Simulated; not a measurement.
# Collinear magnetic orders of TbIn3, part 2 of 2

A self-consistent run ends on one state, which hangs on the start. Several orders of TbIn3 are therefore started and their energies compared.

Plane-wave spin-polarised DFT; first run at PBE with U = 6 eV on Tb f; each input names its own settings.

So far, largest site moment (μB): step 2 (order 1, typed as ferro +) 6.11; step 3 (start 2: antiferro q=(0,1/2,1/2) +−) 6.16.

In doubt: a part-filled 4f shell, where there is one, can sit in one of many states (steps 4, 5, 6), so energies may not be the lowest and differences between runs may mislead; couplings from runs with rigid moments are approximate, which bears on exchange couplings and what follows from them; derivatives with an open 4f shell can jump between states (in some of the runs), which bears on exchange couplings and what follows from them.

**4. Run 3 (antiferro q=(0,0,1/2) +−)**

Level of this step: PBE with U = 6 eV on Tb f; plane-wave spin-polarised DFT, collinear, default PAW files, self-consistent single point.

The density is converged from the given moments; the state reached depends on that start.

The shells start from the occupation matrices of the lowest run so far, in the hope that the orders share one orbital state.

This order needs a doubled cell of 8 atoms.

This run holds the same structure in another cell (b 9.179 → 4.590 Å, c 6.491 → 9.179 Å, α 45.0 → 90.0°).

The input, input.yaml:

```yaml
crystal:
  lattice:
    - [4.5896, 0.0, 0.0]
    - [0.0, 4.5896, 0.0]
    - [0.0, 0.0, 9.1792]
  atoms:
    - { symbol: Tb, position: [0.0, 0.0, 0.0], spin: 6.0 }
    - { symbol: Tb, position: [0.0, 0.0, 0.5], spin: -6.0 }
    - { symbol: In, position: [0.0, 0.5, 0.25] }
    - { symbol: In, position: [0.0, 0.5, 0.75] }
    - { symbol: In, position: [0.5, 0.0, 0.25] }
    - { symbol: In, position: [0.5, 0.0, 0.75] }
    - { symbol: In, position: [0.5, 0.5, 0.0] }
    - { symbol: In, position: [0.5, 0.5, 0.5] }
magnetization:
  spin_polarized: true
kpoints:
  mp_grid: { grid: [10, 10, 5] }
hamiltonian:
  xc: pbe
  hubbard:
    occupation_matrices:
      a0_more:
        matrix:
          - [0.9956, 0.0, 0.0, 0.0, 0.0, 0.0, 0.0]
          - [0.0, 0.9963, 0.0, 0.0, 0.0, 0.0006, 0.0]
          - [0.0, 0.0, 0.9958, 0.0, 0.0, 0.0, -0.0001]
          - [0.0, 0.0, 0.0, 0.9959, 0.0, 0.0, 0.0]
          - [0.0, 0.0, 0.0, 0.0, 0.9959, 0.0, 0.0]
          - [0.0, 0.0006, 0.0, 0.0, 0.0, 0.996, 0.0]
          - [0.0, 0.0, -0.0001, 0.0, 0.0, 0.0, 0.9958]
      a0_less:
        matrix:
          - [0.0025, 0.0, 0.0, 0.0, 0.0, 0.0, 0.0]
          - [0.0, 0.6241, 0.0, 0.0, 0.0, 0.4812, 0.0]
          - [0.0, 0.0, 0.0042, 0.0, 0.0, 0.0, -0.0013]
          - [0.0, 0.0, 0.0, 0.0052, 0.0, 0.0, 0.0]
          - [0.0, 0.0, 0.0, 0.0, 0.0028, 0.0, 0.0]
          - [0.0, 0.4812, 0.0, 0.0, 0.0, 0.3756, 0.0]
          - [0.0, 0.0, -0.0013, 0.0, 0.0, 0.0, 0.0035]
    sites:
      - { site: 0, l: f, u_eff: 6.0, starting_ns: [{ spin: up, occupation_matrix: a0_more }, { spin: down, occupation_matrix: a0_less }] }
      - { site: 1, l: f, u_eff: 6.0, starting_ns: [{ spin: up, occupation_matrix: a0_less }, { spin: down, occupation_matrix: a0_more }] }
scf:
  occupations: { method: fermi_dirac, width: 0.15 }
  lower_state_search: "off"
checkpoint:
  write: ground.run
  compress: false
  write_wavefunctions: false
  write_every: 100000
```

The run is started by

```
$ dft run input.yaml --threads 2 --pin off --max-ram 5120MiB --backend cpu --events-out ev --progress --plain --runs-dir out
```

Numbers of over 12 decimals in the logs are rounded to 6 here.

The log of the run:

```text
[...]
Crystal: 8 atoms, lattice volume = 193.355 Å³
Basis set: ecut = 420 eV, 3751 PW (Γ)
Bands: 77, of which v1, the nominal top of the filled ones, is band 58 counted from 1 (57 counted from 0)
Symmetry: 8 space group operations
k-points: 108 of 500
[...]
Starting moments: Σ|m| = 12 μB on 2 of 8 sites
[...]
k-point 1 ↑: bands = [... 54 lower, 11.3650, 11.3656, 11.7678, 12.3571, 13.9584, 14.2188, 14.3467, 14.5808, ... 17 higher]
  k-point 2 ↑: bands = [... 54 lower, 11.3946, 11.3981, 12.4250, 13.1876, 13.2072, 14.1209, 14.2062, 14.3024, ... 17 higher]
  k-point 107 ↓: bands = [... 54 lower, 10.5427, 11.1337, 11.1395, 11.6577, 11.6704, 11.6929, 14.5892, 14.6261, ... 17 higher]
Occupation matrices written to <dir>
[key lines of the parts left out:]
SCF converged after 16 iterations (14 of them on 77 bands)
Magnetization: 0.0000 μB (58.0000 up, 58.0000 down)
Free energy (F): -53477.092879 eV
Fermi energy:    12.869143 eV
```

Run time: 2.3 min. Hardware: 2 threads of Arm Neoverse V1, shared host; peak memory 2.4 GiB.

Site moment by atom:

```
atom  site moment (μB)
 Tb1              6.15
 Tb2             -6.15
 In3              0.00
 In4              0.00
 In5              0.00
 In6              0.00
 In7             -0.01
 In8              0.01
```

The run ends antiferromagnetic, with moments up to 6.15 μB, 2.17 meV an atom below the first run in free energy.

**5. Run 4 (antiferro q=(1/2,1/2,1/2) +−)**

The density is converged from the given moments; the state reached depends on that start.

To compare like with like, the orbital state of the lowest run so far is carried over.

The cell is doubled to 8 atoms to hold this order.

This run holds the same structure in another cell (a 4.590 → 9.179 Å, b 4.590 → 6.491 Å, c 9.179 → 6.491 Å, α 90.0 → 60.0°, β 90.0 → 45.0°, γ 90.0 → 45.0°).

input.yaml, the sections that differ from step 4:

```yaml
crystal:
  lattice:
    - [9.1792, 0.0, 0.0]
    - [4.5896, 4.5896, 0.0]
    - [4.5896, 0.0, 4.5896]
  atoms:
    - { symbol: Tb, position: [0.0, 0.0, 0.0], spin: 6.0 }
    - { symbol: Tb, position: [0.5, 0.0, 0.0], spin: -6.0 }
    - { symbol: In, position: [0.5, 0.5, 0.5] }
    - { symbol: In, position: [0.0, 0.5, 0.5] }
    - { symbol: In, position: [0.0, 0.0, 0.5] }
    - { symbol: In, position: [0.5, 0.0, 0.5] }
    - { symbol: In, position: [0.0, 0.5, 0.0] }
    - { symbol: In, position: [0.5, 0.5, 0.0] }
kpoints:
  mp_grid: { grid: [5, 10, 10] }
# magnetization, hamiltonian, scf, checkpoint: as in step 4
```

The log of the run:

```text
[...]
Crystal: 8 atoms, lattice volume = 193.355 Å³
Basis set: ecut = 420 eV, 3767 PW (Γ)
Bands: 77, of which v1, the nominal top of the filled ones, is band 58 counted from 1 (57 counted from 0)
Symmetry: 8 space group operations
k-points: 108 of 500
[...]
Starting moments: Σ|m| = 12 μB on 2 of 8 sites
[...]
k-point 1 ↑: bands = [... 54 lower, 10.7386, 10.7386, 11.3600, 11.3628, 11.7757, 14.5041, 14.5115, 14.6509, ... 17 higher]
  k-point 2 ↑: bands = [... 54 lower, 11.1005, 11.1134, 11.3945, 11.3949, 12.4485, 14.1191, 14.3529, 14.4879, ... 17 higher]
  k-point 107 ↓: bands = [... 54 lower, 11.3379, 11.6876, 11.6971, 11.6971, 13.1457, 13.3336, 14.2255, 14.2255, ... 17 higher]
Occupation matrices written to <dir>
[key lines of the parts left out:]
SCF converged after 16 iterations (14 of them on 77 bands)
Magnetization: 0.0000 μB (58.0000 up, 58.0000 down)
Free energy (F): -53477.083706 eV
Fermi energy:    12.874253 eV
```

Run time: 2.6 min. Hardware: 2 threads; peak memory 2.5 GiB.

The run ends antiferromagnetic, with moments up to 6.13 μB, 1.03 meV an atom below the first run in free energy.

**6. Run 5 (ferro +)**

An open shell under U can end in several orbital states, so this order is run again from the occupation matrices of the lowest run so far.

Edit input.yaml of step 5 so:

```diff
@@ -2,13 +2,9 @@
   lattice:
-    - [9.1792, 0.0, 0.0]
-    - [4.5896, 4.5896, 0.0]
-    - [4.5896, 0.0, 4.5896]
+    - [4.5896, 0.0, 0.0]
+    - [0.0, 4.5896, 0.0]
+    - [0.0, 0.0, 4.5896]
   atoms:
     - { symbol: Tb, position: [0.0, 0.0, 0.0], spin: 6.0 }
-    - { symbol: Tb, position: [0.5, 0.0, 0.0], spin: -6.0 }
-    - { symbol: In, position: [0.5, 0.5, 0.5] }
     - { symbol: In, position: [0.0, 0.5, 0.5] }
-    - { symbol: In, position: [0.0, 0.0, 0.5] }
     - { symbol: In, position: [0.5, 0.0, 0.5] }
-    - { symbol: In, position: [0.0, 0.5, 0.0] }
     - { symbol: In, position: [0.5, 0.5, 0.0] }
@@ -17,3 +13,3 @@
 kpoints:
-  mp_grid: { grid: [5, 10, 10] }
+  mp_grid: { grid: [10, 10, 10] }
 hamiltonian:
@@ -42,3 +38,2 @@
       - { site: 0, l: f, u_eff: 6.0, starting_ns: [{ spin: up, occupation_matrix: a0_more }, { spin: down, occupation_matrix: a0_less }] }
-      - { site: 1, l: f, u_eff: 6.0, starting_ns: [{ spin: up, occupation_matrix: a0_less }, { spin: down, occupation_matrix: a0_more }] }
 scf:
```

The log of the run:

```text
[...]
Crystal: 4 atoms, lattice volume = 96.677 Å³
Basis set: ecut = 420 eV, 1863 PW (Γ)
Bands: 39, of which v1, the nominal top of the filled ones, is band 29 counted from 1 (28 counted from 0)
Symmetry: 8 space group operations
k-points: 216 of 1000
[...]
Starting moments: Σ|m| = 6 μB on 1 of 4 sites
[...]
k-point 1 ↑: bands = [... 25 lower, 4.0699, 5.0983, 9.3448, 9.9487, 11.3278, 11.3357, 11.7357, 14.4647, ... 7 higher]
  k-point 2 ↑: bands = [... 25 lower, 4.0706, 5.1022, 8.3587, 10.1449, 11.3148, 11.3347, 12.3819, 14.2368, ... 7 higher]
  k-point 215 ↓: bands = [... 25 lower, 10.6774, 10.6774, 14.6049, 14.6049, 14.6355, 14.9872, 15.0872, 15.0872, ... 7 higher]
Occupation matrices written to <dir>
[key lines of the parts left out:]
SCF converged after 16 iterations (14 of them on 39 bands)
Magnetization: 6.1366 μB (32.0683 up, 25.9317 down)
Free energy (F): -26738.537741 eV
Fermi energy:    12.876329 eV
```

It took 1.9 min on 2 threads; peak memory 1.5 GiB.

The run ends ferromagnetic, with moments up to 6.11 μB.

It ends on the same state as the earlier run of this order.

**7. Energies of the orders**

Lowest of the starts tried; no proof of the ground state. Ranking, by row:

```
                 typed order        final state  order kept  energy over the lowest (meV an atom)  energy (meV a magnetic atom)  largest moment (μB)  net moment (μB a cell)  atoms
  antiferro q=(0,1/2,1/2) +-  antiferromagnetic         yes                                     0                             0                 6.16                       0      8
    antiferro q=(0,0,1/2) +-  antiferromagnetic         yes                                 0.309                         1.237                6.147                       0      8
antiferro q=(1/2,1/2,1/2) +-  antiferromagnetic         yes                                 1.456                         5.824                6.133                       0      8
                     ferro +      ferromagnetic         yes                                 2.484                         9.936                6.114                   6.137      4
```

**8. Do the couplings give these energies?**

Couplings from a run on the lowest state (rigid moments), the nearest shells, then any above a tenth of the largest J:

```
 pair  distance (Å)  mean J (meV)  range within the shell (meV)
Tb–Tb          4.59        -0.451                          0.18
Tb–Tb          6.49        -0.400                          0.23
Tb–Tb          7.95         0.100                             0
Tb–Tb          9.18        0.0139                        0.0099
```

With E = −Σ J e·e over ordered pairs, summed pair by pair out to 10.26 Å, the orders cost (meV a magnetic atom):

```
                 typed order  self-consistent  from the couplings
  antiferro q=(0,1/2,1/2) +-              0.0                 0.0
    antiferro q=(0,0,1/2) +-              1.2                 1.1
antiferro q=(1/2,1/2,1/2) +-              5.8                 4.6
                     ferro +              9.9                 7.9
```

**9. Outcome**

* lowest state found: antiferromagnetic (typed antiferro q=(0,1/2,1/2) +−)
* largest site moment in that state: 6.16 μB
* net moment a cell in that state: 0 μB
* next state: antiferromagnetic, 1.24 meV a magnetic atom higher

In words: Of the runs that finished, the antiferromagnetic state from the start «antiferro q=(0,1/2,1/2) +−» lies lowest, with moments up to 6.16 μB, 1.2 meV a magnetic atom below the next, another antiferromagnetic state. The two lowest states lie so close that the mesh, the functional or spin–orbit coupling could swap them. The moments on Tb change by no more than 1 % between the orders, so they keep their size. A coupling run on the lowest state with moments reads a negative rotation (-5.3 meV a cell at q = (-0.50, 0.00, -0.50) of its cell, a point of a coarse mesh), so another order, collinear or not, may lie lower; for orders in the ranking the self-consistent energies outweigh this reading. The couplings rank the orders as the self-consistent runs do; the largest miss is 2.08 meV, on an order at 9.94 meV.

What this leaves open: Only free energies at a smearing of 0.15 eV are compared; with states at the Fermi level the differences shift at zero width. Only 4 distinct collinear end states were compared; further patterns, canted and longer-period orders are not in the ranking. The cell is a database entry; whether it is the phase that this substance takes at low temperature was not checked, so the results belong to this structure alone. The program's own search for lower states was off in the run that this rests on. Open f shells have many stationary orbital fillings and no spin–orbit coupling acts here, so the state need not be the lowest and spin-only moments miss the orbital part.

[Logs and program files are shortened in this print: banners, set-up blocks, solver, clock and traceback lines can be left out without a mark of their own.]

[Logs are printed without paths, hosts, clocks, repeated set-up lines and the standing remarks that a program may print on its own settings, such as how far it seeks lower states.]

[Hosts, paths, dates, database ids (printed as entryN), source tags and the programs' standing remarks are cut or masked in the printed files.]

[Where a cell is said to come from a database of computed structures, the database is the Materials Project.]
